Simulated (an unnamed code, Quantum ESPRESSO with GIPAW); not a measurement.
## 7Li and 31P NMR of LiPF6, calculated

The task is to compute the NMR parameters of LiPF6 site by site.

**The experiment to be reproduced.** 7Li isotropic shift -3 ppm, in “Toward an Understanding of SEI Formation and Lithium Plating on Copper in Anode-Free Batteries” (2021; PMC8392351), quoting earlier work. Shifts are on the scales named with the reference lines below.

Main program and level: Quantum ESPRESSO with GIPAW 8.0dev (patched build); DFT, PBEsol, plane-wave PAW (pslibrary 1.0.0 recipes), scalar-relativistic, GIPAW; a patched development version of the program.

Report form: the programs' logs are mostly left out.

## (1) Set-up

The structure is trigonal, space group R-3 (No. 148). Conventional cell: a = 4.803 Å, b = 4.803 Å, c = 12.461 Å, α = 90.00°, β = 90.00°, γ = 120.00°. Nearest to P lie 6 F at 1.63 Å. Nearest to F lie 1 P at 1.63 Å and 1 Li at 2.00 Å. Li has 6 F at 2.00 Å nearest. Farther neighbours and most contacts between anions are not listed.

The cell is a computed entry of the Materials Project.

This structure had its atoms relaxed beforehand (DFT, PBEsol, plane-wave PAW (pslibrary 1.0.0 recipes), Quantum ESPRESSO with GIPAW), starting from the database entry, since shieldings follow bond lengths closely.

## (2) Self-consistent run

GIPAW is a response on top of the ground state, so the wavefunctions come first. Their errors pass straight into the induced current, hence the tight threshold. No empty states are asked for: the response is solved without them. The mesh has a spacing of 0.40 Å⁻¹ at most. The PAW files were made with ld1.x from the pslibrary 1.0.0 recipes, with GIPAW reconstruction switched on (the recipe of F slightly mended, as the packaged one fails to give a sound file).

File scf.in:

```
&control
  calculation = 'scf'
  prefix = 'x'
  outdir = './tmp/'
  pseudo_dir = './'
/
&system
  ibrav = 0
  nat = 8
  ntyp = 3
  ecutwfc = 55
  ecutrho = 330
  nbnd = 25
/
&electrons
  conv_thr = 1.0d-10
  mixing_beta = 0.7
  electron_maxstep = 100
/
ATOMIC_SPECIES
  P 30.974 P.pbesol-n-kjpaw_psl.1.0.0-gipaw.UPF
  F 18.998 F.pbesol-n-kjpaw_psl.1.0.0-gipaw.UPF
  Li 6.940 Li.pbesol-sl-kjpaw_psl.1.0.0-gipaw.UPF
CELL_PARAMETERS angstrom
  2.40126302 1.38636985 4.15377473
  -2.40126302 1.38636985 4.15377473
  0.00000000 -2.77273970 4.15377473
ATOMIC_POSITIONS crystal
  P 0.00000000 -0.00000000 0.00000000
  F 0.33212633 0.11092788 0.78233250
  F 0.78233250 0.33212633 0.11092788
  F 0.11092788 0.78233250 0.33212633
  F 0.21766750 0.66787367 0.88907212
  F 0.88907212 0.21766750 0.66787367
  F 0.66787367 0.88907212 0.21766750
  Li 0.50000000 0.50000000 0.50000000
K_POINTS automatic
  4 4 4 0 0 0
```

Launch:

```console
mpirun -np 4 pw.x -nk 4 -in scf.in > scf.out
```

It converged in 11 cycles to an estimated accuracy of 5e-11 Ry, on 14 irreducible k-points.

## (3) Magnetic response

A uniform field breaks periodicity, so gipaw.x applies it as a wave of small q and takes the limit. It solves for the first-order states, builds the induced current and gets the field at each nucleus by Biot–Savart; the PAW spheres add what the smooth waves miss near the nuclei. pawproj makes the reconstruction use the PAW data sets' own projectors.

File nmr.in:

```
&inputgipaw
  job = 'nmr'
  prefix = 'x'
  tmp_dir = './tmp/'
  restart_mode = 'from_scratch'
  verbosity = 'low'
  q_gipaw = 0.01
  spline_ps = .true.
  conv_threshold = 1.0d-11
  use_nmr_macroscopic_shape = .false.
  pawproj(1) = .true.
  pawproj(2) = .true.
  pawproj(3) = .true.
/
```

Launch:

```console
mpirun -np 4 gipaw.x -in nmr.in > nmr.out
```

The f-sum rule is met to 0.016 of 43.3 (0.04 %). Converged shieldings require that this miss be small, but a small miss does not prove them. gipaw.x warns that with these symmetry operations the susceptibility and the shape term are unreliable; the other terms are not touched.

From the symmetric part of each tensor, with principal values σ11 ≤ σ22 ≤ σ33: σ_iso is their mean, the span is σ33 − σ11 and the skew 3(σ_iso − σ22)/span. (gipaw.x prints an anisotropy in another convention.)

```tsv
site	atom no.	atoms in cell	σ_iso (ppm)	span (ppm)	skew
P	1	1	387.3	0.0	-
F	2	6	203.9	199.8	0.98
Li	8	1	82.11	0.43	1.00
```

The macroscopic shape term is switched off. For a spherical sample the valence susceptibility of this run would add about 7 ppm to every site, a rough estimate, since the susceptibility converges slowly and lacks part of the PAW terms, above all in hexagonal and trigonal cells. Differences within the crystal don't depend on it, but shieldings of different compounds can't be compared to better than a few ppm without it.

An axis of order three or more runs through P and Li, so two principal values coincide and the skew is ±1. In this run the largest span is that of F (site symmetry 1), with principal values 136.7, 138.4 and 336.5 ppm.

## (4) Quadrupolar couplings

7Li has a quadrupole moment, which couples to the field gradient and broadens the lines. The gradient is a property of the ground-state density and needs no response; it is taken from a second code that counts the whole PAW charge. C_Q = eQV_zz/h, with Q = -0.0401 barn for 7Li.

This step: DFT, PBEsol, plane-wave PAW, default files (PAW set soft_2), scalar-relativistic, field gradients (unnamed code), on the same atoms.

File input.yaml:

```yaml
crystal:
  lattice:
    - [2.4012630203, 1.3863698512, 4.1537747338]
    - [-2.4012630203, 1.3863698512, 4.1537747338]
    - [0.0, -2.7727397023, 4.1537747338]
  atoms:
    - { symbol: P, position: [0.0, 0.0, 0.0] }
    - { symbol: F, position: [0.3321263252, 0.1109278766, 0.7823324969] }
    - { symbol: F, position: [0.7823324969, 0.3321263252, 0.1109278766] }
    - { symbol: F, position: [0.1109278766, 0.7823324969, 0.3321263252] }
    - { symbol: F, position: [0.2176675031, 0.6678736748, 0.8890721234] }
    - { symbol: F, position: [0.8890721234, 0.2176675031, 0.6678736748] }
    - { symbol: F, position: [0.6678736748, 0.8890721234, 0.2176675031] }
    - { symbol: Li, position: [0.5, 0.5, 0.5] }
kpoints:
  mp_grid: { grid: [4, 4, 4] }
scf:
  occupations: { method: fixed }
hamiltonian:
  xc: pbesol
  pseudopotentials: { kind: paw, frozen_core: stored }
output:
  forces: false
  stress: false
  efg: { quadrupole_moments_barn: { Li: -0.0401 } }
```

Launch:

```console
dft run input.yaml --threads 4 --pin off --max-ram 8192MiB --backend cpu --events-out ev --progress --plain --runs-dir out
```

Run time: 0.69 s. Hardware: 4 threads; peak memory 0.35 GiB; 2.1 s of CPU time.

## (5) Sites, surroundings and shifts

A shielding is counted from the bare nucleus and a shift from a reference compound, with the opposite sign. Here the reference is a mean over several measured solids, with the slope held at one.

Reference lines, from the same functional and files: 7Li: δ = (87.59 − σ), zero at aqueous Li+, fitted to 7 measured values, from Li2CO3, Li2O, Li2S, Li2Si2O5, LiBr, LiCl and LiF, with a scatter of 0.95 ppm r.m.s. (this compound left out), with σ taken with the shape term of a sphere (7.4 ppm here). Kinds of site that fitted badly were split off after the misses were seen, so the scatter is that of the points kept.

Covalently bonded atoms count as neighbours within 1.18 times the sum of their radii. Otherwise a cation's neighbours lie within 1.2 times its shortest bond (1.3 for large cations, each anion's radius taken off where they differ), and an anion's are the cations that count it.

```tsv
site	atom no.	atoms in cell	surroundings	bonds (Å)	δ_iso (ppm)	C_Q (MHz)	η_Q
P	1	1	PF6	1.625	-	-	-
F	2	6	bound to PLi	1.63 to 2.00	-	-	-
Li	8	1	LiF6	2.000	-1.93	0.012	0.00
```

Simulated spectrum, 7Li fast MAS, 14.1 T (233.3 MHz), central transition to second order, lines broadened by 0.5 ppm; rigid lattice, with dipolar and J couplings and satellite transitions left out: a single narrow line at -1.93 ppm.

Simulated spectrum: 19F MAS at 62.5 kHz, 9.4 T (376.7 MHz), lines broadened by 2 ppm; the axis counts ppm from the isotropic position of F, as −Δσ; rigid lattice, with dipolar and J couplings left out. Its lines over 1.5 % of the strongest:

```tsv
offset (ppm)	area
165.9	0.05
0.0	1.00
-165.9	0.04
```

Spinning sidebands lie 165.9 ppm apart.

## (6) What the settings change

Each row names what was changed: the structure as given shows what the relaxation did; another mesh tests the sampling of the zone; another cutoff tests the basis.

Changes of σ_iso (ppm) against the run above (PBEsol, cutoffs 55 and 330 Ry, mesh 4×4×4). A run is marked as doubtful where the f-sum miss passes 0.015 electrons, or that much for each three atoms in larger cells (with Tl, Pb, Hg, Bi or Sn a third of that, or a mesh spacing over 0.26 Å⁻¹), or where the susceptibility is unphysically large.

```tsv
run	f-sum miss	P	F	Li
structure as given	0.016	+5.4	+6.3	+0.05
mesh 5×5×5	0.016	-0.0	+0.0	+0.00
cutoffs 40 and 330 Ry (marked)	0.086	+0.1	+0.7	+0.08
mesh 2×2×2 (marked)	0.096	-1.0	-10.6	-0.10
```

The largest move is -10.6 ppm, on F, from mesh 2×2×2.

## (7) A run with a fault

For contrast, the same job on a spoilt input.

nmr.in, as its differences from that of step 3:

```diff
@@ -6,3 +6,3 @@
   verbosity = 'low'
-  q_gipaw = 0.01
+  q_gipaw = 1.0d-05
   spline_ps = .true.
```

Launch:

```console
mpirun -np 4 gipaw.x -in nmr.in > nmr.out
```

The run ends without an error, but the fault (a field wave vector far too short) moves σ_iso of F by +8.2 ppm (both without the shape term); the f-sum rule is missed by 0.016 electrons. Its numbers are not to be used. The result is a difference divided by q, so numerical noise grows.

## (8) Calculated and measured

```tsv
quantity	site	measured	calculated	difference
7Li isotropic shift (ppm)	Li	-3	-1.93	+1.07
```

## (9) Results

```yaml
7li_shift: -1.93 ppm
7li_size_of_c_q: 0.012 MHz
31p_shielding_without_shape_term: 387.3 ppm
19f_shielding_without_shape_term: 203.9 ppm
```

What this shows: 7Li has one site (LiF6), with isotropic shift -1.93 ppm and C_Q 0.01 MHz. Verdict on the shifts: 7Li good, missed by 1.1 ppm at most, 1.1 times the scatter of its line. Going to mesh 5×5×5 changes no isotropic shielding by more than 0.022 ppm, so the main run is converged in that respect. A higher cutoff was not carried through on these files. This build of gipaw.x prints that it is not audited and that its numbers are no references by themselves. It also reports spline_ps as false although the input sets it; why was not traced. The field gradients use PAW files made for PBE. The sphere term behind these shifts is unreliable in hexagonal and trigonal cells, by up to a few ppm.

[Logs are printed without paths, hosts, clocks, repeated set-up lines and the standing remarks that a program may print on its own settings, such as how far it seeks lower states.]

[Hosts, paths, dates, database ids (printed as entryN), source tags and the programs' standing remarks are cut or masked in the printed files.]

[Where no reference line passes its bar on scatter, no shift is given, so a measured shift of this compound may stand uncompared.]
